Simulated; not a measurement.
# Collinear magnetic orders of Rb2CrBr2Cl2, part 2 of 2

Wanted: the moments of Rb2CrBr2Cl2 and the energy of each order that was tried.

Plane-wave spin-polarised DFT; first run at LDA; each input names its own settings.

So far, largest site moment (μB): step 2 (run 1 (ferro +)) 3.48.

**3. Order 2, typed as antiferro q=(0,0,1/2) +−**

Level of this step: LDA; plane-wave spin-polarised DFT, collinear, default PAW files, self-consistent single point.

Wavevectors q are in fractions of the reciprocal vectors of the first cell as typed.

Now an order with opposed moments, at the same cutoff and smearing.

The cell is doubled to 14 atoms to hold this order.

input.yaml reads:

```yaml
crystal:
  lattice:
    - [-2.540945, 2.540945, 8.58171]
    - [2.540945, -2.540945, 8.58171]
    - [5.08189, 5.08189, -17.16342]
  atoms:
    - { symbol: Rb, position: [0.635542, 0.635542, 0.0] }
    - { symbol: Rb, position: [0.635542, 0.635542, 0.5] }
    - { symbol: Rb, position: [0.364458, 0.364458, 0.0] }
    - { symbol: Rb, position: [0.364458, 0.364458, 0.5] }
    - { symbol: Cr, position: [0.0, 0.0, 0.0], spin: 3.0 }
    - { symbol: Cr, position: [0.0, 0.0, 0.5], spin: -3.0 }
    - { symbol: Br, position: [0.846863, 0.846863, 0.0] }
    - { symbol: Br, position: [0.846863, 0.846863, 0.5] }
    - { symbol: Br, position: [0.153137, 0.153137, 0.0] }
    - { symbol: Br, position: [0.153137, 0.153137, 0.5] }
    - { symbol: Cl, position: [0.5, 0.0, 0.25] }
    - { symbol: Cl, position: [0.5, 0.0, 0.75] }
    - { symbol: Cl, position: [0.0, 0.5, 0.25] }
    - { symbol: Cl, position: [0.0, 0.5, 0.75] }
magnetization:
  spin_polarized: true
kpoints:
  mp_grid: { grid: [8, 8, 4] }
hamiltonian:
  xc: lda
scf:
  occupations: { method: fermi_dirac, width: 0.02 }
  lower_state_search: "off"
checkpoint:
  write: ground.run
  compress: false
  write_wavefunctions: false
  write_every: 100000
```

Launch:

```sh
$ dft run input.yaml --threads 4 --pin off --max-ram 8192MiB --backend cpu --events-out ev --progress --plain --runs-dir out
```

Numbers of over 12 decimals in the logs are rounded to 6 here.

Output:

```text
[...]
Crystal: 14 atoms, lattice volume = 443.256 Å³
Basis set: ecut = 420 eV, 8645 PW (Γ), FFT grids on a1+a2+a3, a2, −a1+a2
Bands: 77, of which v1, the nominal top of the filled ones, is band 60 counted from 1 (59 counted from 0)
Symmetry: 8 space group operations
[...]
k-points: 55 of 256
[...]
Starting moments: Σ|m| = 6 μB on 2 of 14 sites
Starting magnetic order: antiferromagnet; a translation exchanges its spin sublattices: spin-degenerate at every k-point
[...]
SCF iter   1: F=—  HF=-34303.440559 eV  |F-HF|=—  |Δ(HF+E_count)|=         —  Δρ=3.06e-2 (↑3.06e-2 ↓3.06e-2)  dr2=1.31e1  dr2_m=2.18e0  M=0.000 μB ∫|m|=7.511 μB  β_m=0.30  ethr=3.10e-3  ⟨swp⟩=7.5  Hψ=18399  notcnv=0  defer=200
[...]
SCF iter  16: F=-34299.176973 eV  HF=-34299.176973 eV  |F-HF|=1.26e-8  |Δ(HF+E_count)|=   4.49e-9  Δρ=1.07e-6 (↑1.07e-6 ↓1.07e-6)  dr2=1.92e-8  dr2_m=1.34e-9  M=0.000 μB ∫|m|=7.837 μB  ethr=4.67e-11  ⟨swp⟩=1.0  Hψ=8335  notcnv=0
SCF 1 converged in 16 iterations: F = -34299.176973 eV  dr2 = 1.92e-8
[...]
SCF converged after 16 iterations
an eigenvalue changed by more than its tolerance at an iteration that met the thresholds in force, so the SCF went on 1 time: the last check found none over its tolerance
Magnetization: 0.0000 μB (60.0000 up, 60.0000 down)
Absolute magnetization: 7.8322 μB (∫|ρ↑−ρ↓|, with the PAW one-centre terms)
[...]
Per-site moments (μB) at R_I (Å): [(-4.2537704963394365e-5, 1.421083), (4.25377049636063e-5, 1.421083), (-4.2537704963585686e-5, 1.421083), (4.253770496358715e-5, 1.421083), (3.355027, 1.048140), (-3.355027, 1.048140), (-0.010541, 1.084196), (0.010541, 1.084196), (-0.010541, 1.084196), (0.010541, 1.084196), (-6.76758867585244e-17, 1.048140), (5.931560548234026e-17, 1.048140), (3.4703874189425806e-16, 1.048140), (-3.631154281925194e-16, 1.048140)]
Free energy (F): -34299.176973 eV
[...]
Internal energy: -34299.157736 eV  (E = F + TS)
E sigma→0 (E₀):  -34299.167355 eV
Entropy (-TS):   -0.019237 eV (-1.374 meV/atom)
Fermi energy:    4.504808 eV
[...]
```

It took 54 s on 4 threads of Arm Neoverse V1, shared host; peak memory 2.5 GiB; 3.5 min of CPU time.

Site moment by atom:

```tsv
atom	site moment (μB)
Rb1	0.00
Rb2	0.00
Rb3	0.00
Rb4	0.00
Cr5	3.36
Cr6	-3.36
Br7	-0.01
Br8	0.01
Br9	-0.01
Br10	0.01
Cl11	0.00
Cl12	0.00
Cl13	0.00
Cl14	0.00
```

The run ends antiferromagnetic, with moments up to 3.36 μB, 36.4 meV an atom above the first run in free energy.

**4. Run 3 (antiferro q=(0,1/2,0) +−)**

A self-consistent run from these starting moments shows which magnetic state they lead to.

The cell is doubled to 14 atoms to hold this order.

This run holds the same structure in another cell (b 9.304 → 18.607 Å, c 18.607 → 9.304 Å).

input.yaml, the sections that differ from step 3:

```yaml
crystal:
  lattice:
    - [-2.540945, 2.540945, 8.58171]
    - [5.08189, -5.08189, 17.16342]
    - [2.540945, 2.540945, -8.58171]
  atoms:
    - { symbol: Rb, position: [0.635542, 0.317771, 0.0] }
    - { symbol: Rb, position: [0.635542, 0.817771, 0.0] }
    - { symbol: Rb, position: [0.364458, 0.182229, 0.0] }
    - { symbol: Rb, position: [0.364458, 0.682229, 0.0] }
    - { symbol: Cr, position: [0.0, 0.0, 0.0], spin: 3.0 }
    - { symbol: Cr, position: [0.0, 0.5, 0.0], spin: -3.0 }
    - { symbol: Br, position: [0.846863, 0.4234315, 0.0] }
    - { symbol: Br, position: [0.846863, 0.9234315, 0.0] }
    - { symbol: Br, position: [0.153137, 0.0765685, 0.0] }
    - { symbol: Br, position: [0.153137, 0.5765685, 0.0] }
    - { symbol: Cl, position: [0.5, 0.0, 0.5] }
    - { symbol: Cl, position: [0.5, 0.5, 0.5] }
    - { symbol: Cl, position: [0.0, 0.25, 0.5] }
    - { symbol: Cl, position: [0.0, 0.75, 0.5] }
kpoints:
  mp_grid: { grid: [8, 4, 8] }
# magnetization, hamiltonian, scf, checkpoint: as in step 3
```

Output:

```text
[...]
Crystal: 14 atoms, lattice volume = 443.256 Å³
Basis set: ecut = 420 eV, 8663 PW (Γ), FFT grids on a1+a3, a2+2a3, a3
Bands: 77, of which v1, the nominal top of the filled ones, is band 60 counted from 1 (59 counted from 0)
Symmetry: 4 space group operations
[...]
k-points: 78 of 256
[...]
Starting moments: Σ|m| = 6 μB on 2 of 14 sites
[...]
Free energy (F): -34299.422917 eV
[...]
Internal energy: -34299.408429 eV  (E = F + TS)
E sigma→0 (E₀):  -34299.415673 eV
Entropy (-TS):   -0.014488 eV (-1.035 meV/atom)
Fermi energy:    4.505466 eV
[...]
[key lines of the parts left out:]
SCF converged after 15 iterations
Magnetization: 0.0000 μB (60.0000 up, 60.0000 down)
```

Run time: 61 s. Hardware: 4 threads; peak memory 3.1 GiB; 4 min of CPU time.

Site moment by atom:

```tsv
atom	site moment (μB)
Rb1	0.00
Rb2	0.00
Rb3	0.00
Rb4	0.00
Cr5	3.42
Cr6	-3.42
Br7	0.01
Br8	-0.01
Br9	-0.01
Br10	0.01
Cl11	0.02
Cl12	-0.02
Cl13	0.00
Cl14	0.00
```

The run ends antiferromagnetic, with moments up to 3.42 μB, 18.8 meV an atom above the first run in free energy.

**5. Energies of the orders**

Lowest of the starts tried; no proof of the ground state. Ranking, by row:

```tsv
typed order	final state	order kept	energy over the lowest (meV an atom)	energy (meV a magnetic atom)	largest moment (μB)	net moment (μB a cell)	atoms
ferro +	ferromagnetic	yes	0	0	3.48	4	7
antiferro q=(0,1/2,0) +-	antiferromagnetic	yes	18.8	131.6	3.416	0	14
antiferro q=(0,0,1/2) +-	antiferromagnetic	yes	36.37	254.6	3.355	0	14
```

**6. Against a Heisenberg model**

Couplings from a run on the lowest state (constrained moments), the nearest shells, then any above a tenth of the largest J:

```tsv
pair	distance (Å)	mean J (meV)	range within the shell (meV)
Cr–Cr	5.08	16.9	0
Cr–Cr	7.19	-0.108	0
Cr–Cr	9.30	0.105	0
Cr–Cr	10.16	-0.530	0
```

With E = −Σ J e·e over ordered pairs, summed pair by pair out to 11.36 Å, the orders cost (meV a magnetic atom):

```tsv
typed order	self-consistent	from the couplings
ferro +	0.0	0.0
antiferro q=(0,1/2,0) +-	131.6	67.9
antiferro q=(0,0,1/2) +-	254.6	136.7
```

**7. Results**

```
lowest state found                : ferromagnetic (typed ferro +)
largest site moment in that state : 3.48 μB
net moment a cell in that state   : 4 μB
next state                        : antiferromagnetic, 132 meV a magnetic atom higher
```

What this shows: Of the runs that finished, the ferromagnetic state from the start «ferro +» lies lowest, with moments up to 3.48 μB, 132 meV a magnetic atom below the next, an antiferromagnetic state. The moments on Cr change by no more than 4 % between the orders, so they keep their size. The couplings rank the orders as the self-consistent runs do; the largest miss is 118 meV, on an order at 255 meV.

**Limits.** Only free energies at a smearing of 0.02 eV are compared; with states at the Fermi level the differences shift at zero width. Only 3 distinct end states were reached, which is no proof of the ground state: further patterns and wavevectors are not in the ranking. The cell is a computed entry of a database, at its computed volume; whether it is the phase that this substance takes at low temperature was not checked, so the results belong to this structure alone. The program's own search for lower states was off in the run that this rests on. This state has no gap, for one spin at least. Whether the real crystal is a metal was not checked: correlation or a distortion that this level or cell lacks can open a gap in such compounds.

[Logs and program files are shortened in this print: banners, set-up blocks, solver, clock and traceback lines can be left out without a mark of their own.]

[Logs are printed without paths, hosts, clocks, repeated set-up lines and the standing remarks that a program may print on its own settings, such as how far it seeks lower states.]

[Hosts, paths, dates, database ids (printed as entryN), source tags and the programs' standing remarks are cut or masked in the printed files.]

[Where a cell is said to come from a database of computed structures, the database is the Materials Project.]
